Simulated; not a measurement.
# Quasiparticle gap of In2Se3 (layers cut from the bulk crystal)

Aim: the quasiparticle gap of In2Se3 (layers cut from the bulk crystal), starting from PBEsol.

Program: an electronic-structure code. Level of theory: PBEsol, then G0W0 on it, plane waves, PAW. Results are calculated unless marked as measured.

## 1. Starting point

The cell holds 5 atoms: 3 Se and 2 In. Its edges and angles: a = 3.901 Å, b = 3.902 Å, c = 36.000 Å, α = 90.0°, β = 90.0°, γ = 120.0°. It derives from In2Se3. Vacuum lies along c.

As a file:

```cif
data_structure
_symmetry_space_group_name_H-M 'P 1'
_symmetry_Int_Tables_number 1
_cell_length_a 3.9010
_cell_length_b 3.9018
_cell_length_c 36.0000
_cell_angle_alpha 90.000
_cell_angle_beta 90.000
_cell_angle_gamma 120.003
_cell_volume 474.53
loop_
_atom_site_label
_atom_site_type_symbol
_atom_site_fract_x
_atom_site_fract_y
_atom_site_fract_z
_atom_site_occupancy
Se1 Se 0.33573 0.66913 0.41145 1
In2 In 0.66900 0.33575 0.44902 1
Se3 Se 0.00267 0.00266 0.50000 1
In4 In 0.33634 0.66958 0.55098 1
Se5 Se 0.66961 0.33620 0.58855 1
```

The structure was relaxed with PBEsol-D3(BJ). The runs that relaxed it are not among those shown. The Coulomb interaction is cut off across the vacuum.

The logs state that the PAW files were generated under PBE.

## 2. The PBEsol band structure

Levels along a band path and on the mesh show where this functional puts the band edges.

This step: DFT, PBEsol, plane waves, PAW; PAW set soft_1.

Contents of input.yaml:

```yaml
crystal:
  lattice:
    - [3.9010316537, 0.0005764493, 0.0]
    - [-1.9515920352, 3.3786674895, 0.0]
    - [0.0, 0.0, 36.0]
  atoms:
    - { symbol: Se, position: [0.3357286195, 0.6691266763, 0.4114452661] }
    - { symbol: In, position: [0.6689993375, 0.3357468449, 0.4490245448] }
    - { symbol: Se, position: [0.002670878, 0.002662688, 0.5] }
    - { symbol: In, position: [0.3363424185, 0.6695785311, 0.5509754552] }
    - { symbol: Se, position: [0.6696131365, 0.3361986997, 0.5885547339] }
  periodic: [true, true, false]
kpoints:
  mp_grid: { grid: [6, 6, 1] }
  band_path:
    path:
      - [0, 0, 0]
      - [0.5, 0, 0]
      - [0.3333333333333, 0.3333333333333, 0]
      - [0, 0, 0]
    npoints: 10
hamiltonian:
  xc: pbesol
  pseudopotentials: { kind: paw, paw: { folder: soft_1 }, xc_functional: pbe }
scf:
  occupations: { method: fermi_dirac, width: 0.02 }
  n_extra_bands: 5
output:
  eigenvalues: true
  write_density: true
  write_potential: true
  elf: true
  volumetric_format: npy
```

Launch:

```console
$ dft run input.yaml --threads 4 --pin off --max-ram 17510MiB --backend cpu --events-out ev --progress --plain --runs-dir out
```

Numbers of over 12 decimals in the logs are rounded to 6 here.

Output:

```text
scf.n_extra_bands = 5 over 37 filled bands (N_el = 74.0): the run solves 42 bands
Engine: dft, aarch64-unknown-linux-gnu
Pseudopotentials: kind: paw
Pseudopotential: Se, paw, valence charge 16, recommended cutoff 420 eV (normal), soft_1/Se.paw
Pseudopotential: In, paw, valence charge 13, recommended cutoff 420 eV (normal), soft_1/In.paw
Functional definition: PBEsol
  exchange = pbesol_x
  correlation = pbesol_c
Crystal: 5 atoms, lattice volume = 474.531 Å³
Basis set: ecut = 420 eV, 9401 PW (Γ)
Bands: 42, of which v1, the nominal top of the filled ones, is band 37 counted from 1 (36 counted from 0)
Symmetry: 2 space group operations
Space group: P-1 (ITA 2), of the structure as read, at distance tolerance 7.8e-5 Å
k-points: 20 of 36
Non-local potential: Se, projectors of the file, l = 0: 2, l = 1: 2, l = 2: 3, l = 3: 1
Non-local potential: In, projectors of the file, l = 0: 2, l = 1: 2, l = 2: 2, l = 3: 1
PAW form: soft (Blöchl's): semilocal exchange-correlation on the pseudo side does not see the compensation charge
PAW frozen core: Se, regenerated for the run's functional, and the local potential with it (the file was generated under x = pbe(κ = 0.804, μ = 0.219515), c = pbe(β = 0.066725))
PAW frozen core: In, regenerated for the run's functional, and the local potential with it (the file was generated under x = pbe(κ = 0.804, μ = 0.219515), c = pbe(β = 0.066725))
PAW one-centre angular grid: Se, 590 points (default); XC on 64 Gauss nodes
PAW one-centre angular grid: In, 590 points (default); XC on 64 Gauss nodes
Initial density: superposition of atomic densities (neutral atoms: chi_scale 0, normalization atom)
Initial wavefunctions: pseudopotential atomic-orbital guess
Functional: x = pbesol(κ = 0.804, μ = 0.123457), c = pbesol(β = 0.046)
SCF iter   1: F=—  HF=-27326.604680 eV  |F-HF|=—  |Δ(HF+E_count)|=         —  Δρ=1.64e-2  dr2=2.31e0  ethr=3.10e-3  ⟨swp⟩=15.7  Hψ=4927  notcnv=0
preconditioner: auto → Resta (q_TF=auto, 2.002 Å⁻¹)  ε∞=1.8  [insulator: Δε(μ)=0.913 eV  Ē_g=12.615 eV  σ=0.020 eV  W_gap=1.00  n_scr=76 (ndim 8)  ℏωp=11.3 eV  f_vac=0.722  D(μ)=0.00/eV (n_scr^D=0)  ε∞_Penn≈1.8  vacuum switching on, ρ_ref=1.2e-2 e/Å³]
SCF iter   2: F=—  HF=-27325.980655 eV  |F-HF|=—  |Δ(HF+E_count)|=   6.24e-1  Δρ=7.74e-3  dr2=5.59e-1  ethr=3.10e-3  ⟨swp⟩=4.1  Hψ=1657  notcnv=0  defer=17
SCF iter   3: F=—  HF=-27325.931400 eV  |F-HF|=—  |Δ(HF+E_count)|=   4.93e-2  Δρ=4.73e-3  dr2=2.82e-1  ethr=7.55e-4  ⟨swp⟩=4.8  Hψ=1509  notcnv=0  defer=17
SCF iter   4: F=—  HF=-27325.888601 eV  |F-HF|=—  |Δ(HF+E_count)|=   4.28e-2  Δρ=1.80e-3  dr2=1.12e-2  ethr=3.82e-4  ⟨swp⟩=4.0  Hψ=1420  notcnv=0  defer=17
SCF iter   5: F=—  HF=-27325.889068 eV  |F-HF|=—  |Δ(HF+E_count)|=   4.67e-4  Δρ=4.02e-4  dr2=6.48e-4  ethr=1.51e-5  ⟨swp⟩=3.1  Hψ=1587  notcnv=0  defer=17
SCF iter   6: F=—  HF=-27325.889127 eV  |F-HF|=—  |Δ(HF+E_count)|=   5.89e-5  Δρ=8.90e-5  dr2=3.19e-5  ethr=8.76e-7  ⟨swp⟩=3.0  Hψ=1776  notcnv=0  defer=17
SCF iter   7: F=—  HF=-27325.889247 eV  |F-HF|=—  |Δ(HF+E_count)|=   1.20e-4  Δρ=3.31e-5  dr2=3.43e-6  ethr=4.32e-8  ⟨swp⟩=2.9  Hψ=1856  notcnv=0  defer=17
SCF iter   8: F=—  HF=-27325.889251 eV  |F-HF|=—  |Δ(HF+E_count)|=   3.74e-6  Δρ=6.74e-6  dr2=2.21e-7  ethr=4.63e-9  ⟨swp⟩=3.0  Hψ=1322  notcnv=0  defer=17
SCF iter   9: F=-27325.889251 eV  HF=-27325.889251 eV  |F-HF|=1.04e-8  |Δ(HF+E_count)|=   1.67e-7  Δρ=1.63e-6  dr2=9.65e-9  ethr=1.35e-10  ⟨swp⟩=13.8  Hψ=3099  notcnv=0
SCF 1 converged in 9 iterations: F = -27325.889251 eV  dr2 = 9.65e-9
  greatest PAW one-centre occupation: 1.000 electrons in one spin orbital (limit 2), on the Se atom at site 4 (counted from 0), in its partial waves of l = 2
NSCF: frozen V_eff on 31 k-points
WARN: The output density's exchange-correlation potential varies sharply where the density is thin. Do not read a vacuum level from v_tot or v_xc, or from such a field of the output density. On a cell that repeats whose density bears no net charge and no dipole along the vacuum's axis use v_es (v_loc + v_h of the components); under efield.dipole_correction with no amplitude use v_es + v_field, which holds any externa [...]
SCF converged after 9 iterations
Free energy (F): -27325.889251 eV
Harris-Foulkes:  -27325.889251 eV  (|F-HF|=1.04e-8)
Internal energy: -27325.889242 eV  (E = F + TS)
E sigma→0 (E₀):  -27325.889247 eV
Entropy (-TS):   -0.000008 eV (-0.002 meV/atom)
Fermi energy:    -5.934536 eV
--- Per-component energies (eV) ---
  E_band       = -2243.455409
  E_kinetic    = 772.280867
  E_local      = -244118.552782  (includes V_loc(G=0)·N_el)
  E_nonlocal   = -399.600212
  E_hartree    = 121539.404934
  E_xc         = -536.133555
  E_vxc        = -449.254310  (∫ρ·V_xc dr)
  E_paw        = -14538.329482  (= ΣΔE_a)
  E_vpaw       = -1127.131743  (= ΣTr[D̂ρ^β])
  E_aug_tail   = -0.000827  (compensation charges beyond the density's cutoff)
  E_ewald      = 109951.544651
  E_core_change = 3.497162  (= ΣΔE_core)
  E_smearing   = -0.000008  (= −TS)
  E_closure    = 0.000000  (closes the sum)
  Σ components = -27325.889251   (vs F -27325.889251, Δ=0.00e0)
--- Band table (eV; the first three rows and the last of 20) ---
  k-point 0: bands = [... 33 lower, -6.2442, -6.2427, -6.1480, -6.1459, -4.5460, -3.1543, -2.9137, -0.9584, ... 1 higher]
  k-point 1: bands = [... 33 lower, -7.1821, -6.7285, -6.5624, -6.1314, -3.5502, -3.2559, -1.7885, -0.8953, ... 1 higher]
  k-point 2: bands = [... 33 lower, -7.6378, -7.1251, -6.5690, -6.2877, -5.0879, -2.9874, -2.1169, -0.5445, ... 1 higher]
  k-point 19: bands = [... 33 lower, -8.0957, -7.3697, -6.5054, -6.3819, -5.7537, -3.2904, -2.2591, -0.8009, ... 1 higher]
```

Wall time 13 s (4 threads of Arm Neoverse V1, shared host); peak memory 1.1 GiB.

Reading the cycles: dr2 is the Hartree energy of the density residual (eV), the measure of convergence; HF is the Harris–Foulkes estimate of the energy, which meets the free energy F at convergence.

Numbers from this step:

```
filled bands                    : 37
gap                             : 0.3674 eV
valence top at                  : k = (0.100, 0.000, 0.000)
conduction bottom at            : M
least direct gap                : 0.6280 eV
cell height                     : 36 Å
thickness between outer atoms   : 6.376 Å
ionisation potential (top face) : 6.122 eV
electron affinity (top face)    : 5.755 eV
```

Over mesh and path the gap is 0.367 eV, from k = (0.100, 0.000, 0.000) to k = (0.500, 0.000, 0.000). The least direct gap found is 0.628 eV, at k = (0.500, 0.000, 0.000). The program's warnings for this run: xc potential rough in thin density.

Electronic bands along the path, in eV, zero at the top of the highest nominally filled band:

```csv
point,band 34,band 35,band 36,band 37,band 38,band 39,band 40,band 41
Γ,-0.12,-0.12,-0.03,-0.02,1.58,2.97,3.21,5.16
halfway,-1.41,-0.74,-0.52,-0.08,1.81,3.18,4.24,5.79
M,-1.97,-1.25,-0.38,-0.26,0.37,2.83,3.86,5.32
halfway,-2.04,-1.44,-1.14,-0.42,1.40,3.04,4.73,5.32
K,-2.70,-1.21,-1.21,-0.78,2.32,2.32,4.82,6.48
halfway,-1.50,-1.29,-0.83,-0.26,2.41,3.03,4.92,5.32
Γ,-0.12,-0.12,-0.03,-0.02,1.58,2.97,3.21,5.16
```

Electrostatic potential energy in the ca plane at fractional y = 0.336, with atoms of In and Se within 0.2 Å of it. With pseudopotentials it is smooth inside the atoms' cores, unlike the true potential.

Values in eV, 6 rows by 16 columns, each cell a mean:
```
  0   0   0   0   0   0  -1  -5 -21 -16  -4  -3  -5 -15 -11  -1
  0   0   0   0   0   0  -1  -8 -35 -30  -4  -2  -5 -13 -14  -2
  0   0   0   0   0   0  -1  -7 -33 -28  -4  -2  -5 -17 -16  -1
  0   0   0   0   0   0  -1  -4 -13 -10  -4  -4  -6 -10  -6  -1
  0   0   0   0   0   0  -2  -7  -4  -3  -7  -6 -10  -5  -1   0
  0   0   0   0   0   0  -2  -6  -5  -4  -6  -6  -8  -5  -2   0
```
Columns run along c (16.0 Å, from fractional 0.21 to 0.65 of the cell; values clipped at the 3rd and 97th percentile), rows up along a (3.9 Å). Atoms in or near the plane, at fractional coordinates: In at (0.45, 0.67), Se at (0.59, 0.67).

ELF in the ca plane at fractional y = 0.336, with atoms of In and Se within 0.2 Å of it. It is the smooth field of the valence electrons, not physical close to the nuclei.

Ten even steps from '0' (0.00) to '9' (0.85), each cell a mean:
```
00000000000000001234542222234442113688898753
00000000000000000001222212222110025787799975
00000000000000000000122000221000026773279986
00000000000000000000122000221000026772279986
00000000000000000001222112211110025787799985
00000000000000001234442222224432113688998753
00000000000000012467765321256764222356665320
00000000000000024678876421368885222222110000
00000000000000024678876421368886322222110000
00000000000000013567775321257764222345654310
```
Columns run along c (16.0 Å, from fractional 0.21 to 0.65 of the cell), rows up along a (3.9 Å). Atoms in or near the plane, at fractional coordinates: In at (0.45, 0.67), Se at (0.59, 0.67).

(Part 1 of 3 ends here.)

[Paths, hosts, dates, memory and timing lines, banners, echoed tables and standing remarks are left out of the program output.]

[Logs are printed without paths, hosts, clocks, repeated set-up lines and the standing remarks that a program may print on its own settings, such as how far it seeks lower states.]

[Runs of the session that timed out or met a known fault of the program may be left out.]

[Cells called generated may have been cut or substituted from an entry of the Crystallography Open Database or the Materials Project.]

[Hosts, paths, dates, database ids (printed as entryN), source tags and the programs' standing remarks are cut or masked in the printed files.]
